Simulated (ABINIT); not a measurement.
**In2S3 (R-3c): G0W0 in ABINIT against the wavefunction cutoff in GW**

Aim: move the wavefunction cutoff in GW of a G0W0 run on In2S3 (R-3c) over a wide range.

Program: ABINIT 10.8.3. Level of theory: PBEsol and many-body steps on it, plane waves. Results are calculated unless marked as measured.

## Step 1: Set-up

The structure is trigonal, space group R-3c (No. 167). Conventional cell: a = 6.561 Å, b = 6.561 Å, c = 17.570 Å, α = 90.00°, β = 90.00°, γ = 120.00°. Nearest to In lie 6 S at 2.51 to 2.75 Å. S has 4 In at 2.51 to 2.75 Å nearest. Farther neighbours and most contacts between anions are not listed.

The cell and positions come from the Crystallography Open Database and are kept as given unless a step says otherwise.

## Step 2: Screening, 2×2×2 mesh, 133 bands, screening to 106.1 eV

This step: ABINIT 10.8.3; RPA screening on PBEsol, plane waves, norm-conserving pseudopotentials.

The RPA dielectric matrix is built and inverted for each q.

run.abi reads:

```
acell 3*1.0 Angstrom
rprim 
  3.280500000020 1.893997558088 5.856666666700
  -3.280500000020 1.893997558088 5.856666666700
  0.000000000000 -3.787995116177 5.856666666700
ntypat 2
znucl 49 16
natom 10
typat 1 1 1 1 2 2 2 2 2 2
xred 
  0.355000000000 0.355000000000 0.355000000000
  0.145000000000 0.145000000000 0.145000000000
  0.645000000000 0.645000000000 0.645000000000
  0.855000000000 0.855000000000 0.855000000000
  0.560000000000 0.940000000000 0.250000000000
  0.250000000000 0.560000000000 0.940000000000
  0.940000000000 0.250000000000 0.560000000000
  0.440000000000 0.060000000000 0.750000000000
  0.750000000000 0.440000000000 0.060000000000
  0.060000000000 0.750000000000 0.440000000000
pp_dirpath "pseudos"
pseudos "In.upf, S.upf"
ecut 31
ngkpt 2 2 2
nshiftk 1
shiftk 0 0 0
kptopt 1
chksymbreak 0
istwfk *1
occopt 1
irdwfk 1
optdriver 3
nband 133
ecuteps 3.9
inclvkb 2
awtr 1
symchi 1
ecutwfn 9.3
indata_prefix "in"
outdata_prefix "out"
tmpdata_prefix "tmp"
```

Run with:

```sh
> OMP_NUM_THREADS=1 mpirun -n 8 abinit run.abi > log
```

Log:

```text
.Version 10.8.3 of ABINIT. v10.8.2 released Aug 2026.

 Symmetries : space group R-3 c (#167); Bravais hR (rhombohedral)
[... echo of the input left out ...]
== DATASET  1 ==================================================================
-   mpi_nproc: 8, omp_nthreads: 1 (-1 if OMP is not activated)

--- !DatasetInfo
iteration_state: {dtset: 1, }
dimensions: {natom: 10, nkpt: 4, mband: 133, nsppol: 1, nspinor: 1, nspden: 1, mpw: 2014, }
cutoff_energies: {ecut:   9.3, pawecutdg:  -1.0, }
electrons: {nelect:   8.80000000E+01, charge:   0.00000000E+00, occopt:   1.00000000E+00, tsmear:   1.00000000E-02, }

 SCREENING: Calculation of the susceptibility and dielectric matrices

 Based on a program developped by R.W. Godby, V. Olevano, G. Onida, and L. Reining.
 Incorporated in ABINIT by V. Olevano, G.-M. Rignanese, and M. Torrent.
.Using double precision arithmetic ; gwpc =  8

[... cell and pseudopotentials left out ...]
--------------------------------------------------------------------------------

 ==== K-mesh for the wavefunctions ====
 Number of points in the irreducible wedge :     4
[... list of points left out ...]
 Together with 12 symmetry operations and time-reversal symmetry
 yields     8 points in the full Brillouin Zone.

 ==== Q-mesh for the screening function ====
 Number of points in the irreducible wedge :     4
[... list of points left out ...]
 Together with 12 symmetry operations and time-reversal symmetry
 yields     8 points in the full Brillouin Zone.

 setmesh: FFT mesh size selected  =    30x   30x   30
          total number of points  =        27000

 vcoul_init : cutoff-mode = AUXILIARY_FUNCTION
 q-points for optical limit:   1
     1)      0.000010    0.000020    0.000030

- screening: taking advantage of time-reversal symmetry
- Maximum band index for partially occupied states nbvw = 44
- Remaining bands to be divided among processors   nbcw = 89
- Number of bands treated by each node ~11

 Number of electrons calculated from density =   85.0560; Expected =   88.0000
 average of density, n =  0.057728
 r_s =    1.6051
 omega_plasma =   23.1766 [eV]

 calculating chi0 at frequencies [eV] :
  1    0.000000E+00    0.000000E+00
  2    0.000000E+00    2.317657E+01

--------------------------------------------------------------------------------
  q-point number  1        q = ( 0.000000, 0.000000, 0.000000) [r.l.u.]
--------------------------------------------------------------------------------
[... chi0 elements left out ...]
 For q-point:  0.000010 0.000020 0.000030
  dielectric constant =  40.9599
  dielectric constant without local fields =  43.2870

  Average fulfillment of the sum rule on Im[epsilon] for q-point    1 :     43.43  [%]
[... wings left out ...]
  q-point number  2        q = ( 0.500000, 0.000000, 0.000000) [r.l.u.]
--------------------------------------------------------------------------------
[... chi0 elements left out ...]
  Average fulfillment of the sum rule on Im[epsilon] for q-point    2 :     49.68  [%]

 [... 2 further q-points ...]
```

It took 8 s on 8 MPI ranks of AMD EPYC 9B45 (Zen 5), shared host; peak memory 1.6 GiB.

This step gave:

* ε∞ with local fields, on this mesh, along the program's q direction: 40.96
* the same without local fields: 43.29
* plasma frequency: 23.18 eV
* plane waves in the screening matrix: 549

Local fields lower ε∞ by 5 %. On a Γ-centred mesh this coarse the value itself is usually too large, while a short band sum pulls it down.

## Step 3: 9.3 Ha

This step: G0W0 on PBEsol, plane waves, norm-conserving pseudopotentials.

run.abi, as its differences from that of step 2:

```diff
@@ -31,8 +31,17 @@
 irdwfk 1
-optdriver 3
+optdriver 4
 nband 133
+gwcalctyp 0
+ecutsigx 9.3
+symsigma 1
+nkptgw 2
+kptgw 
+  0.5000000000 0.0000000000 0.0000000000
+  0.0000000000 0.0000000000 0.0000000000
+bdgw 
+  43 46
+  43 46
 ecuteps 3.9
-inclvkb 2
-awtr 1
-symchi 1
+irdscr 1
+ppmodel 1
 ecutwfn 9.3
```

Log:

```text
.Version 10.8.3 of ABINIT. v10.8.2 released Aug 2026.

 Symmetries : space group R-3 c (#167); Bravais hR (rhombohedral)
[... echo of the input left out ...]
== DATASET  1 ==================================================================
-   mpi_nproc: 8, omp_nthreads: 1 (-1 if OMP is not activated)

--- !DatasetInfo
iteration_state: {dtset: 1, }
dimensions: {natom: 10, nkpt: 4, mband: 133, nsppol: 1, nspinor: 1, nspden: 1, mpw: 2014, }
cutoff_energies: {ecut:   9.3, pawecutdg:  -1.0, }
electrons: {nelect:   8.80000000E+01, charge:   0.00000000E+00, occopt:   1.00000000E+00, tsmear:   1.00000000E-02, }

 SIGMA: Calculation of the GW corrections

 Based on a program developped by R.W. Godby, V. Olevano, G. Onida, and L. Reining.
 Incorporated in ABINIT by V. Olevano, G.-M. Rignanese, and M. Torrent.
.Using double precision arithmetic ; gwpc =  8

[... cell and pseudopotentials left out ...]
--------------------------------------------------------------------------------

 ==== K-mesh for the wavefunctions ====
 Number of points in the irreducible wedge :     4
[... list of points left out ...]
 Together with 12 symmetry operations and time-reversal symmetry
 yields     8 points in the full Brillouin Zone.

 ==== Q-mesh for screening function ====
 Number of points in the irreducible wedge :     4
[... list of points left out ...]
 Together with 12 symmetry operations and time-reversal symmetry
 yields     8 points in the full Brillouin Zone.

 vcoul_init : cutoff-mode = AUXILIARY_FUNCTION
 q-points for optical limit:   1
     1)      0.000010    0.000020    0.000030
 setmesh: FFT mesh size selected  =    40x   40x   40
          total number of points  =        64000

 Number of electrons calculated from density =   85.0560; Expected =   88.0000
 average of density, n =  0.057728
 r_s =    1.6051
 omega_plasma =   23.1766 [eV]

 === KS Band Gaps ===
  >>>> For spin  1
   Minimum direct gap =   0.6855 [eV], located at k-point      :   0.0000  0.0000  0.0000
   Fundamental gap    =   0.6104 [eV], Top of valence bands at :   0.5000  0.0000  0.0000
                                       Bottom of conduction at :   0.0000  0.0000  0.0000
 SIGMA fundamental parameters:
 PLASMON POLE MODEL  1
 number of plane-waves for SigmaX                 1983
 number of plane-waves for SigmaC and W            549
 number of plane-waves for wavefunctions          1983
 number of bands                                   133
 number of independent spin polarizations            1
 number of spinorial components                      1
 number of k-points in IBZ                           4
 number of q-points in IBZ                           4
 number of symmetry operations                      12
 number of k-points in BZ                            8
 number of q-points in BZ                            8
 number of frequencies for dSigma/dE                 9
 frequency step for dSigma/dE [eV]                0.25
 number of omega for Sigma on real axis              0
 max omega for Sigma on real axis  [eV]           0.00
 zcut for avoiding poles [eV]                     0.10

 EPSILON^-1 parameters (SCR file):
 dimension of the eps^-1 matrix on file            549
 dimension of the eps^-1 matrix used               549
 number of plane-waves for wavefunctions          1983
 number of bands                                   133
 number of q-points in IBZ                           4
 number of frequencies                               2
 number of real frequencies                          1
 number of imag frequencies                          1

 matrix elements of self-energy operator (all in [eV])

 Perturbative Calculation

--- !SelfEnergy_ee
iteration_state: {dtset: 1, }
kpoint     : [   0.500,    0.000,    0.000, ]
spin       : 1
KS_gap     :    2.398
QP_gap     :    2.873
Delta_QP_KS:    0.476
data: !SigmaeeData |
     Band     E0 <VxcDFT>   SigX SigC(E0)      Z dSigC/dE  Sig(E)    E-E0       E
       43   4.173 -13.098 -15.280   2.687   0.769  -0.300 -12.710   0.388   4.560
       44   4.173 -13.098 -15.280   2.687   0.769  -0.300 -12.710   0.388   4.560
       45   6.570 -12.174  -8.498  -2.591   0.796  -0.256 -11.311   0.863   7.434
       46   6.570 -12.174  -8.498  -2.591   0.796  -0.256 -11.311   0.863   7.434

--- !SelfEnergy_ee
iteration_state: {dtset: 1, }
kpoint     : [   0.000,    0.000,    0.000, ]
spin       : 1
KS_gap     :    0.685
QP_gap     :    1.211
Delta_QP_KS:    0.525
data: !SigmaeeData |
     Band     E0 <VxcDFT>   SigX SigC(E0)      Z dSigC/dE  Sig(E)    E-E0       E
       43   4.098 -13.034 -15.364   2.752   0.767  -0.303 -12.710   0.324   4.422
       44   4.098 -13.034 -15.364   2.752   0.767  -0.303 -12.710   0.324   4.422
       45   4.783 -12.917  -9.212  -2.644   0.801  -0.249 -12.068   0.849   5.632
       46   6.558 -12.498  -9.124  -2.356   0.789  -0.268 -11.695   0.803   7.361

== END DATASET(S) ==============================================================
================================================================================

 -outvars: echo values of variables after computation  --------
           etotal      0.0000000000E+00
            nband         133
             nkpt           4
          spgroup         167
 [... the other variables as echoed above ...]

 Calculation completed.
```

The job ended after 8.1 s (8 MPI ranks; peak memory 1.5 GiB; 63 s of CPU time).

Numbers from this step:

```yaml
g0w0_gap_on_the_points_computed: 1.072 eV
starting_gap_on_the_mesh: 0.6106 eV
k_of_the_valence_top: 0.5, 0, 0
k_of_the_conduction_bottom: 0, 0, 0
z_at_the_valence_top: 0.769
z_at_the_conduction_bottom: 0.801
least_direct_g0w0_gap_on_the_computed_points: 1.21 eV
```

## Step 4: Screening, 2×2×2 mesh, 133 bands, screening to 106.1 eV

This step: RPA screening on PBEsol, plane waves, norm-conserving pseudopotentials.

run.abi, as its differences from that of step 3:

```diff
@@ -31,18 +31,9 @@
 irdwfk 1
-optdriver 4
+optdriver 3
 nband 133
-gwcalctyp 0
-ecutsigx 9.3
-symsigma 1
-nkptgw 2
-kptgw 
-  0.5000000000 0.0000000000 0.0000000000
-  0.0000000000 0.0000000000 0.0000000000
-bdgw 
-  43 46
-  43 46
 ecuteps 3.9
-irdscr 1
-ppmodel 1
-ecutwfn 9.3
+inclvkb 2
+awtr 1
+symchi 1
+ecutwfn 15.5
 indata_prefix "in"
```

Log:

```text
.Version 10.8.3 of ABINIT. v10.8.2 released Aug 2026.

 Symmetries : space group R-3 c (#167); Bravais hR (rhombohedral)
[... echo of the input left out ...]
== DATASET  1 ==================================================================
-   mpi_nproc: 8, omp_nthreads: 1 (-1 if OMP is not activated)

--- !DatasetInfo
iteration_state: {dtset: 1, }
dimensions: {natom: 10, nkpt: 4, mband: 133, nsppol: 1, nspinor: 1, nspden: 1, mpw: 4320, }
cutoff_energies: {ecut:  15.5, pawecutdg:  -1.0, }
electrons: {nelect:   8.80000000E+01, charge:   0.00000000E+00, occopt:   1.00000000E+00, tsmear:   1.00000000E-02, }

 SCREENING: Calculation of the susceptibility and dielectric matrices

 Based on a program developped by R.W. Godby, V. Olevano, G. Onida, and L. Reining.
 Incorporated in ABINIT by V. Olevano, G.-M. Rignanese, and M. Torrent.
.Using double precision arithmetic ; gwpc =  8

[... cell and pseudopotentials left out ...]
--------------------------------------------------------------------------------

 ==== K-mesh for the wavefunctions ====
 Number of points in the irreducible wedge :     4
[... list of points left out ...]
 Together with 12 symmetry operations and time-reversal symmetry
 yields     8 points in the full Brillouin Zone.

 ==== Q-mesh for the screening function ====
 Number of points in the irreducible wedge :     4
[... list of points left out ...]
 Together with 12 symmetry operations and time-reversal symmetry
 yields     8 points in the full Brillouin Zone.

 setmesh: FFT mesh size selected  =    36x   36x   36
          total number of points  =        46656

 vcoul_init : cutoff-mode = AUXILIARY_FUNCTION
 q-points for optical limit:   1
     1)      0.000010    0.000020    0.000030

- screening: taking advantage of time-reversal symmetry
- Maximum band index for partially occupied states nbvw = 44
- Remaining bands to be divided among processors   nbcw = 89
- Number of bands treated by each node ~11

 Number of electrons calculated from density =   87.6954; Expected =   88.0000
 average of density, n =  0.059519
 r_s =    1.5889
 omega_plasma =   23.5334 [eV]

 calculating chi0 at frequencies [eV] :
  1    0.000000E+00    0.000000E+00
  2    0.000000E+00    2.353342E+01

--------------------------------------------------------------------------------
  q-point number  1        q = ( 0.000000, 0.000000, 0.000000) [r.l.u.]
--------------------------------------------------------------------------------
[... chi0 elements left out ...]
 For q-point:  0.000010 0.000020 0.000030
  dielectric constant =  41.4419
  dielectric constant without local fields =  43.7913

  Average fulfillment of the sum rule on Im[epsilon] for q-point    1 :     42.85  [%]
[... wings left out ...]
  q-point number  2        q = ( 0.500000, 0.000000, 0.000000) [r.l.u.]
--------------------------------------------------------------------------------
[... chi0 elements left out ...]
  Average fulfillment of the sum rule on Im[epsilon] for q-point    2 :     48.66  [%]

 [... 2 further q-points ...]
```

Wall time 13 s (8 MPI ranks); peak memory 2.2 GiB; 1.7 min of CPU time.

This step gave:

```
ε∞ with local fields, on this mesh, along the program's q direction : 41.44
the same without local fields                                       : 43.79
plasma frequency                                                    : 23.53 eV
plane waves in the screening matrix                                 : 549
```

## Step 5: 15.5 Ha

The self-energy is evaluated for the states that the input lists, and the levels follow from it, in one-shot runs by the linearised quasiparticle equation.

This step: G0W0 on PBEsol, plane waves, norm-conserving pseudopotentials.

run.abi, as its differences from that of step 4:

```diff
@@ -31,8 +31,17 @@
 irdwfk 1
-optdriver 3
+optdriver 4
 nband 133
+gwcalctyp 0
+ecutsigx 15.5
+symsigma 1
+nkptgw 2
+kptgw 
+  0.5000000000 0.0000000000 0.0000000000
+  0.0000000000 0.0000000000 0.0000000000
+bdgw 
+  43 46
+  43 46
 ecuteps 3.9
-inclvkb 2
-awtr 1
-symchi 1
+irdscr 1
+ppmodel 1
 ecutwfn 15.5
```

Log:

```text
.Version 10.8.3 of ABINIT. v10.8.2 released Aug 2026.

 Symmetries : space group R-3 c (#167); Bravais hR (rhombohedral)
[... echo of the input left out ...]
== DATASET  1 ==================================================================
-   mpi_nproc: 8, omp_nthreads: 1 (-1 if OMP is not activated)

--- !DatasetInfo
iteration_state: {dtset: 1, }
dimensions: {natom: 10, nkpt: 4, mband: 133, nsppol: 1, nspinor: 1, nspden: 1, mpw: 4320, }
cutoff_energies: {ecut:  15.5, pawecutdg:  -1.0, }
electrons: {nelect:   8.80000000E+01, charge:   0.00000000E+00, occopt:   1.00000000E+00, tsmear:   1.00000000E-02, }

 SIGMA: Calculation of the GW corrections

 Based on a program developped by R.W. Godby, V. Olevano, G. Onida, and L. Reining.
 Incorporated in ABINIT by V. Olevano, G.-M. Rignanese, and M. Torrent.
.Using double precision arithmetic ; gwpc =  8

[... cell and pseudopotentials left out ...]
--------------------------------------------------------------------------------

 ==== K-mesh for the wavefunctions ====
 Number of points in the irreducible wedge :     4
[... list of points left out ...]
 Together with 12 symmetry operations and time-reversal symmetry
 yields     8 points in the full Brillouin Zone.

 ==== Q-mesh for screening function ====
 Number of points in the irreducible wedge :     4
[... list of points left out ...]
 Together with 12 symmetry operations and time-reversal symmetry
 yields     8 points in the full Brillouin Zone.

 vcoul_init : cutoff-mode = AUXILIARY_FUNCTION
 q-points for optical limit:   1
     1)      0.000010    0.000020    0.000030
 setmesh: FFT mesh size selected  =    48x   48x   48
          total number of points  =       110592

 Number of electrons calculated from density =   87.6954; Expected =   88.0000
[...]
number of omega for Sigma on real axis              0
 max omega for Sigma on real axis  [eV]           0.00
 zcut for avoiding poles [eV]                     0.10

 EPSILON^-1 parameters (SCR file):
 dimension of the eps^-1 matrix on file            549
 dimension of the eps^-1 matrix used               549
 number of plane-waves for wavefunctions          4249
 number of bands                                   133
 number of q-points in IBZ                           4
 number of frequencies                               2
 number of real frequencies                          1
 number of imag frequencies                          1

 matrix elements of self-energy operator (all in [eV])

 Perturbative Calculation

--- !SelfEnergy_ee
iteration_state: {dtset: 1, }
kpoint     : [   0.500,    0.000,    0.000, ]
spin       : 1
KS_gap     :    2.398
QP_gap     :    2.903
Delta_QP_KS:    0.505
data: !SigmaeeData |
     Band     E0 <VxcDFT>   SigX SigC(E0)      Z dSigC/dE  Sig(E)    E-E0       E
       43   4.173 -13.242 -15.450   2.699   0.770  -0.298 -12.864   0.379   4.551
       44   4.173 -13.242 -15.450   2.699   0.770  -0.298 -12.864   0.379   4.551
       45   6.570 -12.198  -8.486  -2.602   0.796  -0.256 -11.314   0.884   7.454
[...]
--- !SelfEnergy_ee
iteration_state: {dtset: 1, }
kpoint     : [   0.000,    0.000,    0.000, ]
spin       : 1
KS_gap     :    0.685
QP_gap     :    1.275
Delta_QP_KS:    0.590
data: !SigmaeeData |
     Band     E0 <VxcDFT>   SigX SigC(E0)      Z dSigC/dE  Sig(E)    E-E0       E
[...]
45   4.783 -12.928  -9.153  -2.650   0.800  -0.251 -12.028   0.900   5.684
       46   6.558 -12.512  -9.097  -2.367   0.789  -0.267 -11.685   0.827   7.385

== END DATASET(S) ==============================================================
================================================================================

 -outvars: echo values of variables after computation  --------
           etotal      0.0000000000E+00
            nband         133
             nkpt           4
          spgroup         167
 [... the other variables as echoed above ...]

 Calculation completed.
```

Elapsed: 8.3 s, on 8 MPI ranks; peak memory 1.8 GiB.

Numbers from this step:

- G0W0 gap on the points computed: 1.133 eV
- starting gap on the mesh: 0.6106 eV
- k of the valence top: 0.5, 0, 0
- k of the conduction bottom: 0, 0, 0
- Z at the valence top: 0.77
- Z at the conduction bottom: 0.8
- least direct G0W0 gap on the computed points: 1.276 eV

The gap on the mesh goes from 0.61 eV to 1.13 eV, a correction of +0.52 eV.

(Continued in part 2 of 2.)

[Paths, hosts, dates, memory and timing lines, banners, echoed tables and standing remarks are left out of the program output.]

[Logs are printed without paths, hosts, clocks, repeated set-up lines and the standing remarks that a program may print on its own settings, such as how far it seeks lower states.]

[Runs of the session that timed out or met a known fault of the program may be left out.]

[Hosts, paths, dates, database ids (printed as entryN), source tags and the programs' standing remarks are cut or masked in the printed files.]

[G0W0 gaps are taken among the corrected bands and points alone; a level outside them can change the order at an edge.]

[Where the unnamed code stands beside ABINIT at settings called matched, ABINIT's density can come from a denser mesh and the files from another edition; pairs whose starting gaps differed by over 0.03 eV were left out, so agreement reads better than it is.]
